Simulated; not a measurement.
# B_Mg in MgO (Fm-3m), charge −1, part 2 of 2

One charge state (−1) of a substitutional impurity in MgO (Fm-3m), run in a cell of 54 host atoms with 1 Mg taken out and 1 B put in.

Plane-wave PAW DFT, r2SCAN; relaxation and single points of a defect supercell at fixed charge in a uniform background.

So far. Step 2 (Geometry, r2SCAN): Among the atoms that came to bonding distance: O28–B51 1.53 Å (from 2.10); O34–B51 1.53 Å (from 2.10).

### Step 3. Levels and charges at this geometry

Level of this step: plane-wave PAW DFT, r2SCAN; single point of a charged defect supercell on the structure relaxed with r2SCAN; PAW set soft_1.

The relaxed structure is kept and the sampling changed to a 2×2×2 shifted mesh. This run also reports how far each state near the gap is spread.

The sampling is now a 2×2×2 shifted mesh.

Contents of qm1.point/input.yaml:

```yaml
crystal:
  checkpoint: "../qm1.relax.run"
  host: checkpoint
total_charge: -1
basis:
  ecutwfc: 500
  xc_grid: 2
hamiltonian:
  xc: r2scan
  pseudopotentials: { kind: paw, paw: { folder: soft_1 } }
kpoints:
  mp_grid: { grid: [2, 2, 2], shift: [0.5, 0.5, 0.5] }
scf:
  occupations: { method: fermi_dirac, width: 0.01 }
  max_iter: 80
output:
  forces: true
  eigenvalues: true
  charged_corrections:
    epsilon: 3.24
    static_epsilon: 10.37
    defect_position: [0.666667, 0.666667, 0.333333]
  eigenstates: { localisation: true }
  populations: true
  band_densities: [{ bands: [v1, v1] }, { bands: [c1, c1] }]
  write_density: true
  write_potential: true
  volumetric_format: npy
  elf: true
checkpoint:
  read: "../qm1.relax.run"
  write: "../qm1.point.run"
  compress: false
  write_wavefunctions: false
  write_every: 100000
```

Launch:

```console
$ dft run input.yaml --threads 4 --pin off --max-ram 7536MiB --backend cpu --events-out ev --progress --plain --runs-dir out
```

Numbers of over 12 decimals in the logs are rounded to 6 here.

The log of the run:

```text
[...]
crystal.checkpoint: the structure is that of <dir>, a `relax` run, at its step 12: its result, under r2scan at a charge of -1 e; 54 atoms read, 0 with a starting moment; crystal.structure_sha256 for this input is
[...]
Crystal: 54 atoms, lattice volume = 502.776 Å³
Basis set: ecut = 500 eV, 12675 PW (Γ), exchange–correlation on 144×144×144 points (8 copies of the dense FFT grid, shifted against one another)
Bands: 267, of which v1, the nominal top of the filled ones, is band 213 counted from 1 (212 counted from 0)
Symmetry: 1 space group operations
[...]
k-points: 4 of 8 (time reversal used)
[...]
SCF iter   7: F=-65665.752535 eV  HF=-65665.752535 eV  |F-HF|=2.23e-9  |Δ(HF+E_count)|=   8.85e-8  Δρ=2.05e-6  dr2=1.95e-8  dr2_τ=1.26e-9  ethr=2.35e-11  ⟨swp⟩=11.2  Hψ=8103  notcnv=0
SCF 1 converged in 7 iterations: F = -65665.752535 eV  dr2 = 1.95e-8
[...]
SCF converged after 7 iterations
Free energy (F): -65665.752535 eV
[...]
Internal energy: -65665.752535 eV  (E = F + TS)
E sigma→0 (E₀):  -65665.752535 eV
Fermi energy:    13.170050 eV
[...]
--- Forces (eV/Å), atoms counted from 1 ---
  atom   1  Mg    -0.00757912    -0.00504092    -0.03775615
  atom   2  O     -0.00295653    -0.01078883     0.00402810
  [... 10 atoms left out ...]
  atom  13  Mg     0.04537586    -0.00017966    -0.04766739
  [... 1 atom left out ...]
  atom  15  Mg     0.01280862    -0.03890325    -0.04351726
  [... 12 atoms left out ...]
  atom  28  O      0.02587142    -0.03391093    -0.40927625
  [... 3 atoms left out ...]
  atom  32  O      0.00522768    -0.18650014     0.00502320
  [... 1 atom left out ...]
  atom  34  O      0.40865847     0.03964715    -0.03398270
  [... 9 atoms left out ...]
  atom  44  O     -0.18015467    -0.00248847    -0.00507652
  [... 1 atom left out ...]
  atom  46  O     -0.00277622     0.19104555    -0.00468897
  [... 2 atoms left out ...]
  atom  49  Mg     0.04212009     0.04072877    -0.01345181
  atom  50  O      0.00591410     0.00374444     0.17481436
  atom  51  B     -0.28255687    -0.00164755     0.28766578
  [... 3 atoms left out ...]
  max |Σ_I F_I| component: 1.22e-2 eV/Å
--- Charged-cell corrections in eV (Makov–Payne, q = -1.000 e, ε = 3.240 of the electrons, 10.370 with the ions) ---
[...]
E_corr1          = +0.807157  (monopole, q²α_M/2εL)
  F Makov-Payne    = n/a  (the rows are of the electrons' constant alone; dft place-levels tells what screens the charge)
[...]
--- Band table (eV) ---
[...]
[... further k-points left out ...]
--- Löwdin populations: 54 sites ---
  site symbol       q [e]
     0     Mg      8.4380
     1      O      7.4327
  [... 10 atoms left out ...]
    12     Mg      8.4384
  [... 1 atom left out ...]
    14     Mg      8.4391
  [... 12 atoms left out ...]
    27      O      7.0148
  [... 3 atoms left out ...]
    31      O      7.3777
  [... 1 atom left out ...]
    33      O      7.0153
  [... 9 atoms left out ...]
    43      O      7.4327
  [... 1 atom left out ...]
    45      O      7.3776
  [... 2 atoms left out ...]
    48     Mg      8.4391
    49      O      7.4327
    50      B      3.2153
  [... 3 atoms left out ...]
  spilling = 0.008584 (of n_electrons = 426.000000)
--- Band densities, each state counted as filled ---
  window                                       electrons  max residual (eV)  cut levels
  bands: [v1, v1]                               2.000000             3.4e-9           0
  bands: [c1, c1]                               2.000000             5.7e-5           0
```

The job ended after 68 s (4 threads of Arm Neoverse V1, shared host; peak memory 3.4 GiB).

In the SCF lines HF is the Harris–Foulkes energy and dr2 the Hartree energy of the density residual, in eV; the loop may stop once dr2 is under the threshold and the program's other checks hold. Hψ counts applications of the Hamiltonian.

Under r2SCAN at a 2×2×2 shifted mesh the largest force component on this structure is 0.41 eV/Å, so it isn't at rest in these settings.

States next to the filling edge at the first k-point, on the run's own zero (eigenstates.tsv). The participation number counts the atoms that a state is spread over, of 54; bands count from 0.

```tsv
spin	band	energy (eV)	occupation	participation	largest share on	share
both	207	7.304	2.00	15.6	O44	0.13
both	208	7.367	2.00	22.5	O44	0.09
both	209	7.503	2.00	10.6	O44	0.19
both	210	7.708	2.00	10.2	O50	0.17
both	211	7.742	2.00	7.3	O44	0.25
both	212	12.231	2.00	4.1	B51	0.48
both	213	13.899	0.00	37.0	B51	0.10
both	214	14.839	0.00	4.5	B51	0.44
both	215	15.556	0.00	45.4	B51	0.04
both	216	15.891	0.00	35.7	O22	0.06
both	217	16.112	0.00	44.1	O28	0.04
```

Under r2SCAN at the first k-point of a 2×2×2 shifted mesh, the highest filled state is spread over 4 of 54 atoms, and the lowest empty one, 1.67 eV above it, is spread over 37 of 54 atoms.

Valence electrons by atom (Löwdin), nearest atoms first, with the excess over far atoms of the same element, which can also hold differences between inequivalent host sites (the log counts sites from 0):

```tsv
atom	distance from the centre (Å)	electrons	excess
B51	0.58	3.215	-
O34	1.93	7.015	-0.415
O28	1.93	7.015	-0.416
O50	2.33	7.433	0.002
O44	2.33	7.433	0.002
O46	2.34	7.378	-0.053
O32	2.34	7.378	-0.053
Mg13	2.84	8.438	-0.002
```

Smooth density of the highest filled band in the ac plane at fractional y = 0.667, through the centre, with atoms of Mg and B within 0.45 Å of it.

Ten steps, logarithmic in the rise over the least value, from '0' (0.00 Å⁻³) to '9' (0.79 Å⁻³), each cell a mean:
```
0000000000000000000000000
0000000000000000000000000
0000000000000000000000000
0000000000000000000000000
0000000000000000000000000
0000000000000000000000000
0000000000000000000000000
0000000000000000000000000
0000000000000000000000000
0000000000000000000000000
0000000000000000000000000
0000000000000101110000000
0000000000000233432000000
0000000000000245764200000
0000000000001357986410000
0000000000001469997531000
0000000000001357887531000
0000000000000135676531000
0000000000000013455431000
0000000000000001233221000
0000000000000000011110000
0000000000000000000000000
0000000000000000000000000
0000000000000000000000000
```
Columns run along a (8.9 Å), rows up along c (8.9 Å). Atoms in or near the plane, at fractional coordinates: Mg at (0.99, 0.01), Mg at (0.99, 0.33), Mg at (0.00, 0.67), Mg at (0.33, 0.00), Mg at (0.33, 0.32), Mg at (0.32, 0.68), Mg at (0.67, 0.01), B at (0.60, 0.40), Mg at (0.68, 0.67).

Smooth density of the lowest empty band in the ac plane at fractional y = 0.667, through the centre, with atoms of Mg and B within 0.45 Å of it.

Ten steps, logarithmic in the rise over the least value, from '_' (0.001 Å⁻³) to '@' (0.083 Å⁻³), each cell a mean:
```
__..----------::::::::----------..................
::--------------::..::------------::..........::::
----====----------::::--------------::::::....::::
--------------::::::::----------------::::::::::::
------------::::::::::::::----------::::::::::::::
::--------::::....::::::::--::::::::::::::::::::::
::::----::::........::::::--::..::::::::::::::..::
--::::--::::..::::....::::::::..::::..::::::::..--
::::::::::::::........::..::::::::::....::::::::::
::::::--::::::::....::::::::::::::......::::::----
--------::::::::::::::--==----::::::::::::::::----
----------::::::::..::==++++++==--::....::::::----
--------------::::::::--++####**++==::....::::::--
------------::::::::::--++**######**==..__....::::
::----------::....::::::==**##%%@@%%**--________..
..::--------::::::::::::--++##@@@@@@##++::____..::
::..::----::::..::::..::::--++##%%%%##++--..____..
__..::::::::::::......::....--++**##**++--..______
....::::::::::::::....::::..__::========::..____..
......::::::::::::::::::::..____..::::::..______..
........::::::::::::::::::::..__________________..
........::::::::::::::::::::::____________________
....::::::::....::::--------::..::..__......__..::
....::--::--::::--::::--------..::::__..........::
```
Columns run along a (8.9 Å), rows up along c (8.9 Å). Atoms in or near the plane, at fractional coordinates: Mg at (0.99, 0.01), Mg at (0.99, 0.33), Mg at (0.00, 0.67), Mg at (0.33, 0.00), Mg at (0.33, 0.32), Mg at (0.32, 0.68), Mg at (0.67, 0.01), B at (0.60, 0.40), Mg at (0.68, 0.67).

Valence density in the ac plane at fractional y = 0.667, through the centre, with atoms of Mg and B within 0.45 Å of it. It is the smooth field of the valence electrons, not physical close to the nuclei.

Ten steps, logarithmic in the rise over the least value, from '_' (0 e/Å³) to '@' (25 e/Å³), each cell a mean:
```
%%**..________++%%%%==________::##%%**..______::**
--::__________..--++--__________..----__________..
__________________________________________________
__________________________________________________
__________________________________________________
..__________--++--____________::::..__________::::
**::______..**%%%%==________..++##**..______..++##
@@**..______==@@@@##..________**@@@@**________++@@
@@##--______..++####::________::##@@##..______::##
++++::__________::--..__....____::++==..________..
________________________......____________________
____________________............__________________
____________________......::::....________________
____________..::..____....::::..::..__________::::
++..________--****--____......::::::..______..**##
@@++________--%%@@%%::____....::--::..______..**@@
@@##::________**@@%%==______....::::..________--%%
++==..________..==++--__________......__________::
__________________..______________________________
__________________________________________________
__________________________________________________
..__________..::::____________--==..________..====
##::________--####==________..**%%##::______::##%%
@@**________--%%@@%%::________**@@@@**______..**@@
```
Columns run along a (8.9 Å), rows up along c (8.9 Å). Atoms in or near the plane, at fractional coordinates: Mg at (0.99, 0.01), Mg at (0.99, 0.33), Mg at (0.00, 0.67), Mg at (0.33, 0.00), Mg at (0.33, 0.32), Mg at (0.32, 0.68), Mg at (0.67, 0.01), B at (0.60, 0.40), Mg at (0.68, 0.67).

From the caveats of place-levels on the r2SCAN run of this state at a 2×2×2 shifted mesh, each cut to its opening words:

- charge −1: its alignment with the host at atomic sites is doubtful: the cell is too small to show whether the defect's potential has decayed: take a larger one
- charge −1: the far atoms show a dipole or second moment of the defect's charge, for which the correction takes or leaves out 0.357 eV: further moments aren't read, and [...]

### Step 4. What came out

| Quantity | Value |
| --- | --- |
| charge | −1 |
| total moment | none, the run has no spin polarisation |
| energy gained in the first finished relaxation of this state as set up | 2.36 eV, from the randomly displaced start |
| largest displacement from the ideal sites | 0.59 Å |
| neighbours of B51 | O 1.53, O 1.53, O 2.41, O 2.41, Mg 2.53, Mg 2.76, Mg 2.76, Mg 2.76, Mg 2.76, O 2.78, O 2.78 Å |
| move of B51 off its site | 0.59 Å |
| highest filled state at the first k-point | spread over 4 of 54 atoms |
| lowest empty state at the first k-point | 1.67 eV above it, spread over 37 of 54 atoms |

In words: At charge −1 the cell relaxes by 2.36 eV from its start (a figure that depends in part on that start) in its first finished relaxation; after the last one (r2SCAN) atoms stand up to 0.59 Å from the ideal sites; at the first k-point the highest filled state is spread over 4 of 54 atoms and the lowest empty one lies 1.67 eV above it. place-levels (r2SCAN) holds charge −1 at 0 μB, and puts (0/−1) at 5.86 eV above the valence top, with a gap of 5.68 eV. The energy fell by 2.363 eV from the randomly displaced start; against the sites as typed, B51 ends farthest off, by 0.59 Å, once the mean shift is taken out. Against a neutral run at the same places, place-levels reads the difference in charge as narrow (0.95 Å where it is widest against the cell, wide from 1.26 Å); the carrier so read can be that of either run. What this leaves open: the images are only 8.9 Å apart; r2SCAN makes the gap too small and tends to spread out bound carriers; force components of up to 0.41 eV/Å remain in a run at the final settings.

[Logs are printed without paths, hosts, clocks, repeated set-up lines and the standing remarks that a program may print on its own settings, such as how far it seeks lower states.]

[Hosts, paths, dates, database ids (printed as entryN), source tags and the programs' standing remarks are cut or masked in the printed files.]

[A defect's name tells the site on which it was built; relaxed atoms can leave that site.]

[For some hosts the program warned that the k-mesh of the response run may be too coarse for force constants and the static dielectric constant; such warnings are not shown here.]
